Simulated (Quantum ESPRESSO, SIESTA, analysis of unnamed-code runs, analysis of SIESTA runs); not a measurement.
# Where Si_i (4-fold void) puts its levels in SiC (F-43m) (SIESTA)

Question: at which Fermi levels does Si_i (4-fold void) in SiC (F-43m) change its charge? Model: a cell of 54 host atoms with 1 Si put in.

Program: SIESTA 5.4.2. Level of theory: SIESTA numerical-orbital DFT, PBEsol, DZP basis, PseudoDojo 0.4.1 potentials converted to PSML; charged supercells in a uniform background, point-charge correction with alignment at far sites. Results are calculated unless marked as measured.

Experimental background.

For SiC, cubic 3C zincblende (literature value), “Insight into the structural, elastic and electronic properties of a new orthorhombic 6O-SiC polytype” (2020, pmc:7200658) quotes earlier work: band gap (indirect gap) 2.4 eV [literature value; measurement temperature and method not stated].

Most raw output is cut from this account.

### Step 1. Starting point

The cell holds 55 atoms: 28 Si and 27 C. Cell: a = 9.283 Å, b = 9.283 Å, c = 9.283 Å, α = 60.0°, β = 60.0°, γ = 60.0°. It derives from SiC (space group F-43m). Nearest the centre at fractional (0.250, 0.917, 0.250): Si55 at 0.00 Å, Si19 at 1.89 Å, Si3 at 1.89 Å, Si33 at 1.89 Å, Si21 at 1.90 Å, C20 at 2.19 Å, C4 at 2.19 Å, C34 at 2.19 Å.

Structure file:

```xyz
55
Lattice="0.0000 6.5644 6.5644 6.5644 0.0000 6.5644 6.5644 6.5644 0.0000" Properties=species:S:1:pos:R:3 pbc="T T T"
Si    0.0000    0.0000    0.0000
C     1.0941    1.0941    1.0941
Si    2.1882    2.1882    0.0000
C     3.2822    3.2822    1.0941
Si    4.3763    4.3763    0.0000
C     5.4703    5.4703    1.0941
Si    2.1882    0.0000    2.1882
C     3.2822    1.0941    3.2822
Si    4.3763    2.1882    2.1882
C     5.4703    3.2822    3.2822
Si    6.5644    4.3763    2.1882
C     7.6585    5.4703    3.2822
Si    4.3763    0.0000    4.3763
C     5.4703    1.0941    5.4703
Si    6.5644    2.1882    4.3763
C     7.6585    3.2822    5.4703
Si    8.7526    4.3763    4.3763
C     9.8466    5.4703    5.4703
Si    0.0000    2.1882    2.1882
C     1.0941    3.2822    3.2822
Si    2.1882    4.3763    2.1882
C     3.2822    5.4703    3.2822
Si    4.3763    6.5644    2.1882
C     5.4703    7.6585    3.2822
Si    2.1882    2.1882    4.3763
C     3.2822    3.2822    5.4703
Si    4.3763    4.3763    4.3763
C     5.4703    5.4703    5.4703
Si    6.5644    6.5644    4.3763
C     7.6585    7.6585    5.4703
Si    4.3763    2.1882    6.5644
C     5.4703    3.2822    7.6585
Si    6.5644    4.3763    6.5644
C     7.6585    5.4703    7.6585
Si    8.7526    6.5644    6.5644
C     9.8466    7.6585    7.6585
Si    0.0000    4.3763    4.3763
C     1.0941    5.4703    5.4703
Si    2.1882    6.5644    4.3763
C     3.2822    7.6585    5.4703
Si    4.3763    8.7526    4.3763
C     5.4703    9.8466    5.4703
Si    2.1882    4.3763    6.5644
C     3.2822    5.4703    7.6585
Si    4.3763    6.5644    6.5644
C     5.4703    7.6585    7.6585
Si    6.5644    8.7526    6.5644
C     7.6585    9.8466    7.6585
Si    4.3763    4.3763    8.7526
C     5.4703    5.4703    9.8466
Si    6.5644    6.5644    8.7526
C     7.6585    7.6585    9.8466
Si    8.7526    8.7526    8.7526
C     9.8466    9.8466    9.8466
Si    7.6585    3.2822    7.6585
```

Screening for the image-charge correction: ε∞ = 7.10, ε0 = 10.43, from a response run on this crystal (DFPT, PBEsol, Quantum ESPRESSO) at that run's own cell.

The cell's shortest repeat is 9.3 Å.

The primitive cell was relaxed at this level beforehand, to 20.95 Å³.

The defect-free supercell was relaxed beforehand, from displaced atoms: they ended at most 0.01 Å from the sites they started about, so the symmetric structure holds.

### Step 2. Band edges

Levels are counted from the valence top, which comes from the unit cell, dense mesh; the energy of the host comes from the defect-free supercell at the defects' own k-points, so that the host's part of the sampling error cancels.

host.fdf

```
SystemName                      SiC
SystemLabel                     host
NumberOfSpecies                 2
NumberOfAtoms                   2
%block ChemicalSpeciesLabel
  1   14 Si
  2    6 C
%endblock ChemicalSpeciesLabel
LatticeConstant                 1.0 Ang
%block LatticeVectors
     0.000001000     2.188136000     2.188136000
     2.188136000     0.000001000     2.188136000
     2.188136000     2.188136000     0.000001000
%endblock LatticeVectors
AtomicCoordinatesFormat         Fractional
%block AtomicCoordinatesAndAtomicSpecies
     0.000003199     0.000003199     0.000003199  1
     0.249996972     0.249996972     0.249996972  2
%endblock AtomicCoordinatesAndAtomicSpecies
%block kgrid.MonkhorstPack
   12   0   0  0.00
    0  12   0  0.00
    0   0  12  0.00
%endblock kgrid.MonkhorstPack
XC.Functional                   GGA
XC.Authors                      PBEsol
PAO.BasisSize                   DZP
PAO.EnergyShift                 0.005 Ry
Mesh.Cutoff                     300 Ry
OccupationFunction              FD
ElectronicTemperature           0.01 eV
MaxSCFIterations                150
SCF.MustConverge                true
SCF.Mixer.Method                Pulay
SCF.Mixer.Weight                0.2
SCF.Mixer.History               10
SCF.DM.Tolerance                1.0e-4
SCF.H.Tolerance                 1.0e-3 eV
WriteForces                     true
Charge.Mulliken                 end
```

Run with:

```bash
$ OMP_NUM_THREADS=1 siesta host.fdf > host.out
```

The job ended after 27 s (1 MPI rank of Arm Neoverse V1, shared host; peak memory 0.2 GiB).

The gap at this level is 1.23 eV.

Test of the sampling: at one point at (¼, ¼, ¼) the host's energy lies 128 meV an atom above its value on the primitive cell's dense mesh, too far, so all defect runs take a 2×2×2 mesh.

### Step 3. Relaxing each charge state

Each state starts from the atoms near the defect displaced at random, so that no symmetry of the ideal site is imposed. An odd electron count needs spin polarisation, and the total moment is held fixed to keep the state apart from its neighbours in spin. Charge +3 is shown in full.

defect.fdf

```
SystemName                      Si28C27
SystemLabel                     defect
NumberOfSpecies                 2
NumberOfAtoms                   55
%block ChemicalSpeciesLabel
  1   14 Si
  2    6 C
%endblock ChemicalSpeciesLabel
LatticeConstant                 1.0 Ang
%block LatticeVectors
     0.000003000     6.564408000     6.564408000
     6.564408000     0.000003000     6.564408000
     6.564408000     6.564408000     0.000003000
%endblock LatticeVectors
AtomicCoordinatesFormat         Fractional
%block AtomicCoordinatesAndAtomicSpecies
    -0.001243511    -0.002679488     0.006523156  1
     0.080542505     0.089228041     0.084087004  2
    -0.006573176     0.001828051     0.335400269  1
     0.087648287     0.077229169     0.418080371  2
    -0.002128914     0.005720355     0.667549599  1
     0.083332324     0.083332324     0.749998991  2
     0.002217985     0.326903200     0.000912163  1
     0.079441745     0.417455788     0.089209723  2
     0.002031216     0.326890832     0.334393071  1
     0.083332324     0.416665657     0.416665657  2
     0.000001066     0.333334400     0.666667733  1
     0.083332324     0.416665657     0.749998991  2
     0.000001066     0.666667733     0.000001066  1
     0.080802661     0.756527214     0.080624150  2
    -0.001858643     0.672648566     0.333542698  1
     0.077073189     0.750153596     0.419415539  2
     0.002590742     0.670274492     0.666660075  1
     0.086110726     0.744452951     0.754185328  2
     0.338203234     0.002315099    -0.002333572  1
     0.416406068     0.081694892     0.089451340  2
     0.327396796     0.003804806     0.332666983  1
     0.420902094     0.085710000     0.410854384  2
     0.333334400     0.000001066     0.666667733  1
     0.417598429     0.081441017     0.745325122  2
     0.332856159     0.339503329    -0.001513904  1
     0.416665657     0.416665657     0.083332324  2
     0.333334400     0.333334400     0.333334400  1
     0.413842784     0.413700711     0.423060085  2
     0.333334400     0.333334400     0.666667733  1
     0.416665657     0.416665657     0.749998991  2
     0.339125363     0.663865996    -0.003959664  1
     0.414932193     0.755804422     0.078745085  2
     0.329349803     0.663642242     0.334788241  1
     0.410452659     0.753015681     0.419877230  2
     0.333151177     0.672411456     0.661704287  1
     0.416665657     0.749998991     0.749998991  2
     0.666245264    -0.001029650     0.006005889  1
     0.749998991     0.083332324     0.083332324  2
     0.666667733     0.000001066     0.333334400  1
     0.747911545     0.081211107     0.423259019  2
     0.666667733     0.000001066     0.666667733  1
     0.749998991     0.083332324     0.749998991  2
     0.666667733     0.333334400     0.000001066  1
     0.749998991     0.416665657     0.083332324  2
     0.666667733     0.333334400     0.333334400  1
     0.749998991     0.416665657     0.416665657  2
     0.666667733     0.333334400     0.666667733  1
     0.749998991     0.416665657     0.749998991  2
     0.668891226     0.671194352    -0.001160403  1
     0.752195527     0.743728026     0.083701317  2
     0.663566081     0.672218077     0.334811123  1
     0.749998991     0.749998991     0.416665657  2
     0.666667733     0.666667733     0.666667733  1
     0.749998991     0.749998991     0.749998991  2
     0.245395485     0.922614887     0.248811130  1
%endblock AtomicCoordinatesAndAtomicSpecies
%block kgrid.MonkhorstPack
    2   0   0  0.50
    0   2   0  0.50
    0   0   2  0.50
%endblock kgrid.MonkhorstPack
XC.Functional                   GGA
XC.Authors                      PBEsol
PAO.BasisSize                   DZP
PAO.EnergyShift                 0.005 Ry
Mesh.Cutoff                     300 Ry
NetCharge                       3.0
Spin                            polarized
%block DM.InitSpin
     3   0.200
    19   0.200
    21   0.200
    33   0.200
    55   0.200
%endblock DM.InitSpin
Spin.Fix                        true
Spin.Total                      1.0
OccupationFunction              FD
ElectronicTemperature           0.01 eV
MaxSCFIterations                150
SCF.MustConverge                true
SCF.Mixer.Method                Pulay
SCF.Mixer.Weight                0.1
SCF.Mixer.History               10
SCF.DM.Tolerance                3.0e-4
SCF.H.Tolerance                 3.0e-3 eV
WriteForces                     true
Charge.Mulliken                 end
SaveRho                         true
SaveElectrostaticPotential      true
Charge.Hirshfeld                end
Charge.Voronoi                  end
MD.TypeOfRun                    Broyden
MD.Steps                        90
MD.MaxForceTol                  0.04 eV/Ang
MD.MaxDispl                     0.15 Ang
WriteCoorStep                   true
AtomCoorFormatOut               Fractional
```

Run with:

```bash
$ OMP_NUM_THREADS=1 siesta defect.fdf > defect.out
```

The job ended after 68 min (1 MPI rank; peak memory 1.3 GiB).

The steps and moves of this run count from the displaced start.

Step by step:

```tsv
step	energy less that of the first step (eV)	largest force (eV/Å)
0	0.0000	15.4024
1	-5.4732	8.1898
2	-7.0075	2.6333
3	-7.3023	0.6237
4	-7.3442	0.2708
5	-7.3581	0.1289
6	-7.3625	0.0817
7	-7.3658	0.0639
8	-7.3670	0.0442
9	-7.3679	0.0311
```

The atoms that moved most (Å):

```tsv
atom	dx	dy	dz	length
Si21	0.130	0.192	0.157	0.280
Si19	-0.151	-0.166	0.120	0.255
Si33	-0.134	0.169	-0.103	0.239
Si3	0.147	-0.125	-0.132	0.234
C40	0.057	-0.108	-0.052	0.133
C22	0.096	0.074	0.025	0.124
C28	-0.088	0.044	-0.035	0.105
C24	-0.026	-0.052	0.085	0.103
```

Neighbours of Si55 at the end:

```tsv
atom	distance (Å)
C2	2.106
C16	2.130
C32	2.135
C4	2.144
C20	2.152
Si3	2.157
Si19	2.159
Si33	2.164
C34	2.165
Si21	2.167
```

Energies on the run's own zero. States near gap, by row:

```tsv
spin	k	band	energy (eV)	filled by count
up	0	105	-7.49	1
up	0	106	-7.488	1
up	0	107	-6.964	1
up	0	108	-6.962	1
up	0	109	-5.809	1
up	0	110	-4.833	0
up	0	111	-4.828	0
up	0	112	-4.281	0
up	0	113	-4.223	0
up	1	105	-7.651	1
up	1	106	-7.514	1
up	1	107	-7.288	1
up	1	108	-7.079	1
up	1	109	-5.756	1
up	1	110	-4.728	0
up	1	111	-4.216	0
up	1	112	-3.821	0
up	1	113	-3.682	0
down	0	104	-7.55	1
down	0	105	-7.48	1
down	0	106	-7.478	1
down	0	107	-6.954	1
down	0	108	-6.953	1
down	0	109	-5.666	0
down	0	110	-4.764	0
down	0	111	-4.759	0
down	0	112	-4.19	0
down	1	104	-7.642	1
down	1	105	-7.639	1
down	1	106	-7.505	1
down	1	107	-7.277	1
down	1	108	-7.07	1
down	1	109	-5.647	0
down	1	110	-4.644	0
down	1	111	-4.156	0
down	1	112	-3.751	0
```

The states that were run, at 2×2×2 shifted by half a step, on 1 MPI rank of Arm Neoverse V1, shared host:

```tsv
charge	moment (μB)	outcome	structures computed	largest displacement of a host atom from its site (Å)	lowest empty less highest filled level (eV)	time
0	0	converged	16	0.28	-0.13	58 min
+3	1	converged	10	0.28	0.09	68 min
+4	0	converged	9	0.27	1.20	35 min
+1	1	converged	17	0.28	-0.12	1.7 h
+2	0	converged	33	0.28	0.90	1.8 h
```

At charge 0 and +1 filled and empty levels, counted over both spins and all k-points, touch or overlap: the last carrier shares a level or a band, or the held moment keeps an electron of one spin above an empty level of the other.

Against the host's sites the lattice moves most at charge +1 (0.28 Å); the smallest move among the states is 0.27 Å.

### Step 4. Corrections and levels

A charged cell interacts with its images and the background. The point-charge term, screened by the static dielectric constant, takes that out, and the potential far from the defect is aligned with the host's. Chemical potentials: C (diamond) and Si (diamond), run alike.

By state, in eV; the first energy still holds the atoms taken out or put in:

```tsv
charge	moment (μB)	energy over the host, electrons at the valence top	point-charge term	potential shift at far sites	its spread	correction
0	0	-104.252	0.000	-	-	0.000
+1	1	-106.243	0.241	-0.097	0.110	0.144
+2	0	-108.217	0.964	-0.160	0.113	0.644
+3	1	-109.279	2.170	-0.199	0.117	1.574
+4	0	-110.296	3.857	-0.236	0.120	2.913
```

Potentials at atomic sites for charge +1, some of the atoms; distances and the model charge refer to the site on which the defect was built:

```tsv
atom	distance from that site (Å)	potential less the host's (eV)	point-charge model (eV)
Si33	2.149	-1.136	-0.184
C20	2.165	-0.508	-0.179
Si49	3.635	0.021	0.036
Si7	3.640	0.019	0.036
Si9	3.645	0.010	0.037
C8	3.797	-0.021	0.044
Si27	4.755	-0.199	0.067
Si39	4.763	-0.205	0.067
C46	4.890	-0.011	0.076
C12	4.891	-0.006	0.076
Si53	5.683	0.160	0.099
```

Over the charge states the far sites scatter by a standard deviation of up to 0.12 eV about the model, a measure of how poorly the alignment is known.

Limit set by the element alone; other compounds of these elements are not counted. Chemical potentials from the elements' reference states: C 0.00 eV, Si -0.50 eV. Formation energies (C-rich), with the Fermi level at the valence top and at the conduction bottom (gap 1.23 eV):

```tsv
charge	at valence top (eV)	at conduction bottom (eV)	correction included (eV)
+4	8.14	13.08	2.91
+3	7.82	11.52	1.57
+2	7.95	10.42	0.64
+1	9.43	10.66	0.14
0	11.27	11.27	0.00
```

(Fermi level (eV), lowest formation energy (eV)): (0.00, 7.82), (0.11, 8.16), (0.22, 8.40), (0.34, 8.62), (0.45, 8.85), (0.56, 9.07), (0.67, 9.30), (0.79, 9.52), (0.90, 9.75), (1.01, 9.97), (1.12, 10.20), (1.23, 10.42)

Limit set by the element alone; other compounds of these elements are not counted. Chemical potentials from the elements' reference states: Si 0.00 eV, C -0.50 eV. Formation energies (Si-rich), with the Fermi level at the valence top and at the conduction bottom (gap 1.23 eV):

```tsv
charge	at valence top (eV)	at conduction bottom (eV)	correction included (eV)
+4	7.64	12.58	2.91
+3	7.32	11.02	1.57
+2	7.45	9.92	0.64
+1	8.93	10.16	0.14
0	10.77	10.77	0.00
```

| Fermi level (eV) | lowest formation energy (eV) |
| --- | --- |
| 0.00 | 7.32 |
| 0.11 | 7.66 |
| 0.22 | 7.90 |
| 0.34 | 8.12 |
| 0.45 | 8.35 |
| 0.56 | 8.57 |
| 0.67 | 8.80 |
| 0.79 | 9.02 |
| 0.90 | 9.25 |
| 1.01 | 9.47 |
| 1.12 | 9.70 |
| 1.23 | 9.92 |

So at this level: (+4/+3) at -0.32 eV (1.02 without the correction), (+3/+2) at 0.13 eV (1.06 without the correction), (+2/+1) at 1.47 eV (1.97 without the correction) and (+1/0) at 1.85 eV (1.99 without the correction), in a gap of 1.23 eV. (+4/+3), (+2/+1) and (+1/0) lie outside the gap, so the charge beyond is not the lowest at any Fermi level in the gap, within the error of the correction.

Charge transition levels, in eV, zero at the valence-band top of the host:

```tsv
	conduction bottom	valence top
Si_i (4-fold void)	1.23	0.00
```

```tsv
	level	energy (eV)
Si_i (4-fold void)	(+4/+3)	-0.32
Si_i (4-fold void)	(+3/+2)	0.13
Si_i (4-fold void)	(+2/+1)	1.47
```

### Step 5. Outcome

```json
{
  "gap of the host (SIESTA, PBEsol)": "1.23 eV",
  "level (plus 3/plus 2), SIESTA, PBEsol, DZP, 2×2×2": "0.13 eV above the valence top"
}
```

At the level trusted most (SIESTA, PBEsol, DZP, 2×2×2) the charge changes at 0.13 eV (+3/+2) above the valence top, in a gap of 1.23 eV. (+3/+2) lies within 0.15 eV of a band edge, so whether the charge beyond is stable at all is within the error of the correction. Of the charges placed (0, +1, +2, +3 and +4), the lowest changes at 0.13 eV (+3/+2) above the valence top, in a gap of 1.23 eV. (+4/+3), (+2/+1) and (+1/0) reach a band edge before or after the correction; the carrier may then sit in a band, where the point-charge correction doesn't apply and the value depends on how these k-points fill the band, which is not corrected here. Only the charges 0, +1, +2, +3 and +4 were placed; others may be stable too. Limits: PBEsol makes the gap too small and tends to spread out bound carriers.

Comparison with the measured values:

| quantity | measured | PBEsol PseudoDojo, SIESTA |
| --- | --- | --- |
| band gap (gap on the k-mesh) (eV) | 2.4 | 1.23 (-1.17 eV) |

Measured values from pmc:7200658 (2020).

How well it matches: The band gap is off by -1.17 eV. Local and semilocal functionals usually give gaps below the measured ones. The computed gap is read on a k-mesh, which can miss the band edges. Zero-point and thermal motion shift the measured gap.

[Logs are printed without paths, hosts, clocks, repeated set-up lines and the standing remarks that a program may print on its own settings, such as how far it seeks lower states.]

[Hosts, paths, dates, database ids (printed as entryN), source tags and the programs' standing remarks are cut or masked in the printed files.]

[For some hosts the program warned that the k-mesh of the response run may be too coarse for force constants and the static dielectric constant; such warnings are not shown here.]

[Charge tables in the logs are Mulliken or Hirshfeld populations, whose sizes and signs can differ; where basis functions stand at a vacancy, SIESTA counts their charge against the missing atom's valence.]

[In relaxation paths of CP2K, step 0 can be the structure after the first move, since the trajectory file begins there, and the last row can be the final structure solved once more.]

[This study's Quantum ESPRESSO runs used version 7.5.]
